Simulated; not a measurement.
# Lattice dynamics of MoP (P-6m2)

Wanted: phonon frequencies of MoP (P-6m2) and what follows from them.

Calculated with an electronic-structure code; DFT PBEsol, scalar-relativistic, plane waves, PAW.

## 1. Set-up

It takes space group P-6m2 (No. 187, hexagonal). The conventional cell has a = 3.223 Å, b = 3.223 Å, c = 3.191 Å, α = 90.00°, β = 90.00°, γ = 120.00°. Mo has 6 P at 2.45 Å nearest. Nearest to P lie 6 Mo at 2.45 Å. Farther neighbours are not listed.

## 2. Bringing the structure to rest

The cell and atoms are relaxed, since residual forces and stress would shift the frequencies.

Contents of input.yaml:

```yaml
crystal:
  lattice:
    - [3.223, 0.0, 0.0]
    - [-1.6115, 2.7911998764, 0.0]
    - [0.0, 0.0, 3.191]
  atoms:
    - { symbol: Mo, position: [0.0, 0.0, 0.0] }
    - { symbol: P, position: [0.3333333333, 0.6666666667, 0.5] }
kpoints:
  mp_grid: { grid: [15, 15, 12] }
hamiltonian:
  xc: pbesol
scf:
  occupations: { method: gaussian, width: 0.1 }
output:
  forces: true
  stress: true
  eigenvalues: true
relax:
  adjacent_minimum: "off"
  f_tol: 0.005
  max_steps: 80
  cell: { stress_tol: 0.05 }
```

The run is started by

```console
$ dft run input.yaml --threads 4 --pin off --max-ram 7168MiB --backend cpu --events-out ev --progress --plain --runs-dir out
```

Numbers of over 12 decimals in the logs are rounded to 6 here.

What it wrote:

```text
Engine: dft, x86_64-unknown-linux-gnu
Pseudopotentials: kind: paw
Pseudopotential: Mo, paw, valence charge 14, recommended cutoff 420 eV (normal), Mo.paw
Pseudopotential: P, paw, valence charge 5, recommended cutoff 420 eV (normal), P.paw
Functional definition: PBEsol
  exchange = pbesol_x
  correlation = pbesol_c
Crystal: 2 atoms, lattice volume = 28.706 Å³
Basis set: ecut = 420 eV, 551 PW (Γ), exchange–correlation on 48×48×48 points (8 copies of the dense FFT grid, shifted against one another)
Bands: 14, of which v1, the nominal top of the filled ones, is band 10 counted from 1 (9 counted from 0)
Symmetry: 12 space group operations
Space group: P-6m2 (ITA 187), of the structure as read, at distance tolerance 3.1e-5 Å
k-points: 189 of 2700 (time reversal used)
Non-local potential: Mo, projectors of the file, l = 0: 3, l = 1: 2, l = 2: 2, l = 3: 1
Non-local potential: P, projectors of the file, l = 0: 2, l = 1: 2, l = 2: 2
PAW form: soft (Blöchl's): semilocal exchange-correlation on the pseudo side does not see the compensation charge
PAW frozen core: Mo, regenerated for the run's functional, and the local potential with it (the file was generated under x = pbe(κ = 0.804, μ = 0.219515), c = pbe(β = 0.066725))
PAW frozen core: P, regenerated for the run's functional, and the local potential with it (the file was generated under x = pbe(κ = 0.804, μ = 0.219515), c = pbe(β = 0.066725))
PAW one-centre angular grid: Mo, 590 points (default); XC on 64 Gauss nodes
PAW one-centre angular grid: P, 110 points (default); XC on 64 Gauss nodes
Initial density: superposition of atomic densities (neutral atoms: chi_scale 0, normalization atom), corrected by the library's trained network
Initial wavefunctions: pseudopotential atomic-orbital guess
Functional: x = pbesol(κ = 0.804, μ = 0.123457), c = pbesol(β = 0.046)
SCF iter   1: F=—  HF=-5639.031336 eV  |F-HF|=—  |Δ(HF+E_count)|=         —  Δρ=7.46e-3  dr2=6.80e-3  ethr=1.77e-3  ⟨swp⟩=5.1  Hψ=15530  notcnv=0
preconditioner: auto → none  [metal: Δε(μ)=0.014 eV  Ē_g=8.825 eV  σ=0.100 eV  W_gap=0.08  n_scr=8 (ndim 8)  ℏωp=23.0 eV  f_vac=0.000  D(μ)=1.05/eV (n_scr^D=8)  sad-step TF]
SCF iter   2: F=—  HF=-5639.031057 eV  |F-HF|=—  |Δ(HF+E_count)|=   2.79e-4  Δρ=4.28e-3  dr2=2.41e-3  ethr=3.58e-5  ⟨swp⟩=1.1  Hψ=4188  notcnv=0
SCF iter   3: F=—  HF=-5639.031064 eV  |F-HF|=—  |Δ(HF+E_count)|=   6.72e-6  Δρ=2.12e-4  dr2=7.84e-6  ethr=1.27e-5  ⟨swp⟩=2.3  Hψ=3885  notcnv=0
SCF iter   4: F=—  HF=-5639.031062 eV  |F-HF|=—  |Δ(HF+E_count)|=   1.49e-6  Δρ=3.80e-5  dr2=2.87e-7  ethr=4.13e-8  ⟨swp⟩=2.4  Hψ=4324  notcnv=0
iter 5 did not close the SCF: its close was put off for the readings that it lacked (scf_convergence_deferred on its scf_iter line)
SCF iter   5: F=-5639.031062 eV  HF=-5639.031062 eV  |F-HF|=9.19e-9  |Δ(HF+E_count)|=   3.51e-8  Δρ=7.31e-6  dr2=1.38e-8  ethr=1.51e-9  ⟨swp⟩=2.6  Hψ=4218  notcnv=0
SCF iter   6: F=-5639.031062 eV  HF=-5639.031062 eV  |F-HF|=1.82e-11  |Δ(HF+E_count)|=   4.40e-9  Δρ=1.38e-6  dr2=2.69e-10  ethr=7.27e-11  ⟨swp⟩=3.0  Hψ=9367  notcnv=0
the search or the solves at the SCF's close seem to have found levels that the self-consistency loop had missed (the run counts 1). By its estimate they hold under 1e-12 electrons; where the run keeps them, the occupations were computed again with them
SCF 1 converged in 6 iterations: F = -5639.031062 eV  dr2 = 2.69e-10
  greatest PAW one-centre occupation: 0.999 electrons in one spin orbital (limit 2), on the Mo atom at site 0 (counted from 0), in its partial waves of l = 0
relax step   1: F+E_penalty+E_count = -5639.03106199 eV  Δ(F+E_penalty+E_count) = +0.000e0 eV  max|allowed force component| = 0.000e0 eV/Å  Δτ_max = 0.0000 Å  P = -3.690 GPa  Ω = 28.706 Å³  (6 SCF iters, dr2 threshold 1.00e-7 eV, accepted)
Crystal: 2 atoms, lattice volume = 28.126 Å³
Initial density: handed on by an earlier stage of this run
Initial wavefunctions: those handed on with the density
iter 1 solved again at ethr=3.29e-6 eV; its pass at ethr=3.10e-3 eV (dr2=6.26e-4 eV) is discarded
SCF iter   1: F=—  HF=-5639.036063 eV  |F-HF|=—  |Δ(HF+E_count)|=         —  Δρ=1.40e-3  dr2=6.00e-4  ethr=3.29e-6  ⟨swp⟩=1.1  Hψ=16951  notcnv=0
preconditioner: auto → none  [metal: Δε(μ)=0.013 eV  Ē_g=8.977 eV  σ=0.100 eV  W_gap=0.07  n_scr=8 (ndim 8)  ℏωp=23.2 eV  f_vac=0.000  D(μ)=1.06/eV (n_scr^D=8)]
SCF iter   2: F=—  HF=-5639.035950 eV  |F-HF|=—  |Δ(HF+E_count)|=   1.13e-4  Δρ=6.56e-4  dr2=1.14e-4  ethr=3.16e-6  ⟨swp⟩=1.1  Hψ=2666  notcnv=0
SCF iter   3: F=—  HF=-5639.035931 eV  |F-HF|=—  |Δ(HF+E_count)|=   1.87e-5  Δρ=7.64e-5  dr2=7.77e-7  ethr=6.00e-7  ⟨swp⟩=2.3  Hψ=3490  notcnv=0
iter 4 did not close the SCF: its close was put off for the readings that it lacked (scf_convergence_deferred on its scf_iter line)
SCF iter   4: F=-5639.035931 eV  HF=-5639.035931 eV  |F-HF|=9.37e-9  |Δ(HF+E_count)|=   9.60e-8  Δρ=1.28e-5  dr2=2.56e-8  ethr=4.09e-9  ⟨swp⟩=2.5  Hψ=4368  notcnv=0
iter 5 did not close the SCF: its close was put off for the readings that it lacked (scf_convergence_deferred on its scf_iter line)
SCF iter   5: F=-5639.035931 eV  HF=-5639.035931 eV  |F-HF|=2.33e-10  |Δ(HF+E_count)|=  1.40e-10  Δρ=2.52e-6  dr2=4.63e-10  ethr=1.35e-10  ⟨swp⟩=2.7  Hψ=4246  notcnv=0
SCF iter   6: F=-5639.035931 eV  HF=-5639.035931 eV  |F-HF|=1.82e-12  |Δ(HF+E_count)|=  2.78e-10  Δρ=1.79e-7  dr2=5.66e-12  ethr=2.44e-12  ⟨swp⟩=1.0  Hψ=7181  notcnv=0
SCF 2 converged in 6 iterations: F = -5639.035931 eV  dr2 = 5.66e-12
relax step   2: F+E_penalty+E_count = -5639.03593148 eV  Δ(F+E_penalty+E_count) = -4.869e-3 eV  max|allowed force component| = 2.776e-17 eV/Å  Δτ_max = 0.0000 Å  P = +1.055 GPa  Ω = 28.126 Å³  energy of the carried Pulay correction = +1.246e-4 eV  (6 SCF iters, dr2 threshold 2.00e-7 eV, accepted)
Crystal: 2 atoms, lattice volume = 28.267 Å³
iter 1 solved again at ethr=3.83e-7 eV; its pass at ethr=3.10e-3 eV (dr2=7.28e-5 eV) is discarded
SCF iter   1: F=—  HF=-5639.036374 eV  |F-HF|=—  |Δ(HF+E_count)|=         —  Δρ=5.46e-4  dr2=7.61e-5  ethr=3.83e-7  ⟨swp⟩=2.5  Hψ=17060  notcnv=0
preconditioner: auto → none  [metal: Δε(μ)=0.007 eV  Ē_g=8.939 eV  σ=0.100 eV  W_gap=0.04  n_scr=8 (ndim 8)  ℏωp=23.2 eV  f_vac=0.000  D(μ)=1.07/eV (n_scr^D=8)]
SCF iter   2: F=—  HF=-5639.036353 eV  |F-HF|=—  |Δ(HF+E_count)|=   2.07e-5  Δρ=2.29e-4  dr2=9.45e-6  ethr=3.83e-7  ⟨swp⟩=2.6  Hψ=3687  notcnv=0
SCF iter   3: F=—  HF=-5639.036352 eV  |F-HF|=—  |Δ(HF+E_count)|=   1.33e-6  Δρ=5.65e-5  dr2=4.86e-7  ethr=4.98e-8  ⟨swp⟩=1.3  Hψ=2893  notcnv=0
iter 4 did not close the SCF: its close was put off for the readings that it lacked (scf_convergence_deferred on its scf_iter line)
SCF iter   4: F=-5639.036352 eV  HF=-5639.036352 eV  |F-HF|=1.64e-10  |Δ(HF+E_count)|=   1.80e-8  Δρ=5.20e-6  dr2=2.95e-9  ethr=2.56e-9  ⟨swp⟩=2.2  Hψ=3531  notcnv=0
iter 5 did not close the SCF: its close was put off for the readings that it lacked (scf_convergence_deferred on its scf_iter line)
SCF iter   5: F=-5639.036352 eV  HF=-5639.036352 eV  |F-HF|=1.09e-11  |Δ(HF+E_count)|=  9.11e-10  Δρ=7.09e-7  dr2=5.67e-11  ethr=1.55e-11  ⟨swp⟩=2.6  Hψ=4402  notcnv=0
SCF iter   6: F=-5639.036352 eV  HF=-5639.036352 eV  |F-HF|=9.09e-13  |Δ(HF+E_count)|=  5.46e-12  Δρ=1.19e-7  dr2=3.33e-12  ethr=1.00e-12  ⟨swp⟩=1.0  Hψ=7587  notcnv=0
SCF 3 converged in 6 iterations: F = -5639.036352 eV  dr2 = 3.33e-12
relax step   3: F+E_penalty+E_count = -5639.03635200 eV  Δ(F+E_penalty+E_count) = -4.205e-4 eV  max|allowed force component| = 9.252e-18 eV/Å  Δτ_max = 0.0000 Å  P = +0.008 GPa  Ω = 28.267 Å³  energy of the carried Pulay correction = +9.493e-5 eV  (6 SCF iters, dr2 threshold 2.00e-7 eV, accepted)
[...]
relax step   4: F+E_penalty+E_count = -5639.03640872 eV  Δ(F+E_penalty+E_count) = -5.672e-5 eV  max|allowed force component| = 9.252e-18 eV/Å  Δτ_max = 0.0000 Å  P = -0.001 GPa  Ω = 28.260 Å³  energy of the carried Pulay correction = +9.613e-5 eV  (6 SCF iters, dr2 threshold 2.00e-7 eV, accepted)
Initial wavefunctions: pseudopotential atomic-orbital guess (no wavefunctions were taken with the density)
iter 1 solved again at ethr=2.22e-8 eV; its pass at ethr=3.10e-3 eV (dr2=4.22e-6 eV) is discarded
SCF iter   1: F=—  HF=-5639.036318 eV  |F-HF|=—  |Δ(HF+E_count)|=         —  Δρ=2.17e-5  dr2=1.71e-8  ethr=2.22e-8  ⟨swp⟩=3.1  Hψ=23506  notcnv=0
preconditioner: auto → none  [metal: Δε(μ)=0.010 eV  Ē_g=8.940 eV  σ=0.100 eV  W_gap=0.05  n_scr=8 (ndim 8)  ℏωp=23.2 eV  f_vac=0.000  D(μ)=1.07/eV (n_scr^D=8)]
SCF iter   2: F=—  HF=-5639.036318 eV  |F-HF|=—  |Δ(HF+E_count)|=   2.17e-7  Δρ=1.06e-5  dr2=3.62e-9  ethr=9.02e-11  ⟨swp⟩=2.4  Hψ=4333  notcnv=0
SCF iter   3: F=—  HF=-5639.036318 eV  |F-HF|=—  |Δ(HF+E_count)|=   3.93e-9  Δρ=6.45e-7  dr2=3.02e-11  ethr=1.91e-11  ⟨swp⟩=2.9  Hψ=4365  notcnv=0
iter 4 did not close the SCF: its close was put off for the readings that it lacked (scf_convergence_deferred on its scf_iter line)
SCF iter   4: F=-5639.036318 eV  HF=-5639.036318 eV  |F-HF|=1.82e-12  |Δ(HF+E_count)|=  2.36e-11  Δρ=1.23e-7  dr2=1.35e-12  ethr=1.00e-12  ⟨swp⟩=1.0  Hψ=2646  notcnv=0
iter 5 did not close the SCF: its close was put off for the readings that it lacked (scf_convergence_deferred on its scf_iter line)
SCF iter   5: F=-5639.036318 eV  HF=-5639.036318 eV  |F-HF|=0.00e0  |Δ(HF+E_count)|=    0.00e0  Δρ=1.26e-8  dr2=6.78e-14  ethr=1.00e-12  ⟨swp⟩=1.0  Hψ=2646  notcnv=0
iter 6 did not close the SCF: its close was put off for the readings that it lacked (scf_convergence_deferred on its scf_iter line)
SCF iter   6: F=-5639.036318 eV  HF=-5639.036318 eV  |F-HF|=0.00e0  |Δ(HF+E_count)|=    0.00e0  Δρ=2.15e-9  dr2=6.07e-16  ethr=1.00e-12  ⟨swp⟩=1.0  Hψ=2646  notcnv=0
iter 7 did not close the SCF: its close was put off for the readings that it lacked (scf_convergence_deferred on its scf_iter line)
SCF iter   7: F=-5639.036318 eV  HF=-5639.036318 eV  |F-HF|=0.00e0  |Δ(HF+E_count)|=  1.82e-12  Δρ=6.68e-10  dr2=1.89e-16  ethr=1.00e-12  ⟨swp⟩=1.0  Hψ=2646  notcnv=0
SCF iter   8: F=-5639.036318 eV  HF=-5639.036318 eV  |F-HF|=1.82e-12  |Δ(HF+E_count)|=    0.00e0  Δρ=9.80e-11  dr2=2.64e-18  ethr=1.00e-12  ⟨swp⟩=2.0  Hψ=6821  notcnv=0
SCF 5 converged in 8 iterations: F = -5639.036318 eV  dr2 = 2.64e-18
relax step   5: F+E_penalty+E_count = -5639.03631849 eV  Δ(F+E_penalty+E_count) = +9.024e-5 eV  max|allowed force component| = 9.252e-18 eV/Å  Δτ_max = 0.0000 Å  P = -0.003 GPa  Ω = 28.260 Å³  stress off target by 5.51e-3 GPa  SCF on the basis re-selected at this cell (its energy is not comparable with the rows above)  (8 SCF iters)
basis re-selected at this cell: Δ(F+E_penalty+E_count) = +9.024e-5 eV, ΔP = -0.002 GPa vs the last step (what re-selecting the basis moved, of the pressure what is left beyond the Pulay correction that the steps carried, after the strain that the cell walked since its last selection, with what the two solves' SCF thresholds leave and, on support functions, any second-order correction that the steps lacked; it is no m [...]
SCF converged after 8 iterations
Free energy (F): -5639.036318 eV
Harris-Foulkes:  -5639.036318 eV  (|F-HF|=1.82e-12)
Internal energy: -5639.030979 eV  (E = F + TS)
E sigma→0 (E₀):  -5639.033649 eV
Entropy (-TS):   -0.005339 eV (-2.670 meV/atom)
Fermi energy:    17.478057 eV
--- Per-component energies (eV) ---
  E_band       = -58.474040
  E_kinetic    = 518.297676
  E_local      = -1015.820097  (includes V_loc(G=0)·N_el)
  E_nonlocal   = 178.512695
  E_hartree    = 353.401886
  E_xc         = -246.410589
  E_vxc        = -293.130063  (∫ρ·V_xc dr)
  E_paw        = -3698.272618  (= ΣΔE_a)
  E_vpaw       = -153.138069  (= ΣTr[D̂ρ^β])
  E_aug_tail   = 0.000045  (compensation charges beyond the density's cutoff)
  E_ewald      = -1728.995374
  E_core_change = 0.255395  (= ΣΔE_core)
  E_smearing   = -0.005339  (= −TS)
  E_closure    = -0.000000  (closes the sum)
  Σ components = -5639.036318   (vs F -5639.036318, Δ=0.00e0)
--- Forces (eV/Å), atoms counted from 1 ---
  atom   1  Mo    -0.00000000    -0.00000000    -0.00000000
  atom   2  P     -0.00000000    -0.00000000    -0.00000000
  max |Σ_I F_I| component: 2.59e-16 eV/Å
--- Stress (GPa, compression-positive) ---
       -0.005512       0.000000      -0.000000
        0.000000      -0.005512      -0.000000
       -0.000000      -0.000000       0.000653
  P = ⅓ Tr σ = -0.0035 GPa (-0.035 kbar)
--- Band table (eV; the first three rows and the last of 189) ---
  k-point 0: bands = [... 6 lower, 14.1152, 14.1152, 16.8057, 17.7685, 17.7685, 21.6961, 21.6961, 23.0192]
  k-point 1: bands = [... 6 lower, 14.1693, 14.1693, 16.7431, 17.4716, 17.4716, 21.9346, 21.9346, 23.1121]
  k-point 2: bands = [... 6 lower, 14.3214, 14.3214, 16.7762, 16.8457, 16.8457, 22.1626, 22.1626, 23.3707]
  k-point 188: bands = [... 6 lower, 11.7078, 14.2363, 16.1083, 19.0542, 20.9121, 21.7619, 21.8106, 22.5026]
--- Relaxed structure (4 steps of the walk, 4 accepted, 1 SCFs on fresh bases) ---
  F+E_penalty+E_count = -5639.03631849 eV   max|allowed force component| = 9.252e-18 eV/Å   (the final SCF, on the basis selected at the relaxed cell)
  cell:  # Å, volume = 28.2597 Å³
    - [3.206740, 0.0, 0.0]
    - [-1.603370, 2.777119, 0.0]
    - [0.0, 0.0, 3.173286]
  atoms:
    - { symbol: Mo, position: [0.0, -3.7007434155248937e-17, 0.0] }
    - { symbol: P, position: [0.333333, 0.666667, 0.5] }
```

It took 6.8 s on 4 threads of Intel Xeon Platinum 8488C (Sapphire Rapids), shared host; peak memory 0.47 GiB; 25 s of CPU time.

Step by step:

| step | energy less that of the first step (eV) | largest force component (eV/Å) | pressure (GPa) | volume (Å³) |
| --- | --- | --- | --- | --- |
| 1 | 0.0000 | 0.0000 | -3.69 | 28.71 |
| 2 | -0.0049 | 0.0000 | 1.06 | 28.13 |
| 3 | -0.0053 | 0.0000 | 0.01 | 28.27 |
| 4 | -0.0053 | 0.0000 | 0.00 | 28.26 |
| 5* | -0.0053 | 0.0000 | 0.00 | 28.26 |

Relaxation steps marked * repeat the geometry before them on a plane-wave basis chosen anew for their cell, so energy and pressure can jump there.

The run keeps the 12 symmetry operations that it works with, so distortions that break them were not tested.

| conventional cell, symmetrised | before | after | change |
| --- | --- | --- | --- |
| a (Å) | 3.223 | 3.207 | -0.5 % |
| b (Å) | 3.223 | 3.207 | -0.5 % |
| c (Å) | 3.191 | 3.173 | -0.6 % |
| volume (Å³/atom) | 14.35 | 14.13 | -1.6 % |

Final coordinates:

```xyz
2
Lattice="3.2067 0.0000 0.0000 -1.6034 2.7771 0.0000 0.0000 0.0000 3.1733" Properties=species:S:1:pos:R:3 pbc="T T T"
Mo    0.0000    0.0000    0.0000
P     0.0000    1.8514    1.5866
```

This step gave:

```yaml
pressure: -0.003457 GPa
volume_per_atom: 14.13 Å³
gap_on_the_k_mesh: 0 eV
```

In this step the volume went from 14.35 to 14.13 Å³/atom.

## 3. Relaxing to small forces for the phonons

Phonons need a cell at rest on their own settings, so the relaxation is repeated with tight tolerances on forces and stress, using the mesh and the filling of the phonon run that follows.

input.yaml, the sections that differ from step 2:

```yaml
crystal:
  lattice:
    - [3.2067404445, 0.0, 0.0]
    - [-1.6033702222, 2.7771186882, 0.0]
    - [0.0, 0.0, 3.17328593]
  atoms:
    - { symbol: Mo, position: [0.0, 0.0, 0.0] }
    - { symbol: P, position: [0.3333333333, 0.6666666667, 0.5] }
scf:
  occupations: { method: methfessel_paxton, width: 0.15 }
relax:
  adjacent_minimum: "off"
  f_tol: 0.001
  max_steps: 60
  cell: { stress_tol: 0.01 }
# kpoints, hamiltonian, output: as in step 2
```

What it wrote:

```text
[...]
Crystal: 2 atoms, lattice volume = 28.260 Å³
Basis set: ecut = 420 eV, 551 PW (Γ), exchange–correlation on 48×48×48 points (8 copies of the dense FFT grid, shifted against one another)
Bands: 14, of which v1, the nominal top of the filled ones, is band 10 counted from 1 (9 counted from 0)
Symmetry: 12 space group operations
[...]
k-points: 189 of 2700 (time reversal used)
[...]
k-point 188: bands = [... 6 lower, 11.7100, 14.2380, 16.1101, 19.0570, 20.9158, 21.7640, 21.8140, 22.5062]
--- Relaxed structure (3 steps of the walk, 2 accepted, 1 SCFs on fresh bases) ---
[...]
cell:  # Å, volume = 28.2566 Å³
    - [3.206453, -2.8864855020370333e-11, 0.0]
    - [-1.603226, 2.776870, 0.0]
    - [0.0, 0.0, 3.173509]
  atoms:
    - { symbol: Mo, position: [0.0, -3.700743415524894e-17, 0.0] }
    - { symbol: P, position: [0.333333, 0.666667, 0.500000] }
[key lines of the parts left out:]
SCF converged after 4 iterations
Free energy (F): -5639.034110 eV
Fermi energy:    17.480288 eV
P = ⅓ Tr σ = -0.0017 GPa (-0.017 kbar)
```

Wall time 5.1 s (4 threads); peak memory 0.47 GiB.

Little changed from the start: no atom moved by 0.005 Å and no cell edge by 0.1 %.

Numbers from this step:

| Property | Result |
| --- | --- |
| pressure | -0.001689 GPa |

The forces vanish by symmetry and the pressure is -0.002 GPa, within the tolerances set. The cell now holds 14.13 Å³/atom.

(Part 1 of 2 ends here.)

[Logs are printed without paths, hosts, clocks, repeated set-up lines and the standing remarks that a program may print on its own settings, such as how far it seeks lower states.]

[Hosts, paths, dates, database ids (printed as entryN), source tags and the programs' standing remarks are cut or masked in the printed files.]
